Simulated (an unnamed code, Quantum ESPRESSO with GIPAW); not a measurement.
# 19F assignment in LaF3

The values are calculated: DFT, PBEsol, plane-wave PAW (pslibrary 1.0.0 recipes), scalar-relativistic, GIPAW shieldings (Quantum ESPRESSO with GIPAW, a patched development version). Shieldings are without the macroscopic shape term, which is common to all sites.

```cif
data_structure
_symmetry_space_group_name_H-M 'P 1'
_symmetry_Int_Tables_number 1
_cell_length_a 4.0829
_cell_length_b 4.0829
_cell_length_c 4.0829
_cell_angle_alpha 60.000
_cell_angle_beta 60.000
_cell_angle_gamma 60.000
_cell_volume 48.13
loop_
_atom_site_label
_atom_site_type_symbol
_atom_site_fract_x
_atom_site_fract_y
_atom_site_fract_z
_atom_site_occupancy
La1 La 0.00000 0.00000 0.00000 1
F2 F 0.75000 0.75000 0.75000 1
F3 F 0.25000 0.25000 0.25000 1
F4 F 0.50000 0.50000 0.50000 1
```

The cell is a computed entry of the Materials Project; it need not be the form that is stable at ambient conditions. The coordinates shown are those after relaxation (atoms and cell relaxed).

The F sites:

```csv
site,atom no.,atoms in cell,site symmetry,surroundings,bonds (Å)
F(1),2,2,-43m,bound to La4,2.500
F(2),4,1,m-3m,bound to La6,2.887
```

The lines, in order of position:

```csv
line,σ_iso (ppm),relative area,span (ppm),skew
A,106.6,1,0.0,-
B,25.0,2,0.0,-
```

Simulated spectrum: 19F MAS at 62.5 kHz, 16.4 T (657.3 MHz), lines broadened by 2 ppm; the axis counts ppm from the isotropic position of the most shielded site, as −Δσ; rigid lattice, with dipolar and J couplings left out. Its lines over 1.5 % of the strongest:

```csv
offset (ppm),area
81.6,1.00
0.0,0.50
```

Q: Assign the lines to the sites.

By the calculation: A is F(2) (bound to La6); B is F(1) (bound to La4). The areas settle A and B, whose multiplicities are unique.

Wall times in the study that this comes from, which may hold more runs than are used here (PBEsol, LaF3, 4 atoms, k-mesh 5×5×5, cutoff 85 Ry), all on 4 MPI ranks of Intel Xeon Platinum 8259CL at 2.50GHz (Skylake/Cascade Lake), shared host:

| program | run | wall time |
| --- | --- | --- |
| Quantum ESPRESSO's pw.x | SCF | 69 s |
| Quantum ESPRESSO's gipaw.x | NMR shieldings | 2.2 min |

Each time is that of one step. Some steps read the files of earlier runs, which need not all be listed here.

[Banner, clock, file and message-heading lines were taken out of the pw.x and gipaw.x logs.]

[Logs are printed without paths, hosts, clocks, repeated set-up lines and the standing remarks that a program may print on its own settings, such as how far it seeks lower states.]

[Hosts, paths, dates, database ids (printed as entryN), source tags and the programs' standing remarks are cut or masked in the printed files.]

[This study's Quantum ESPRESSO runs used a patched development version (8.0dev).]
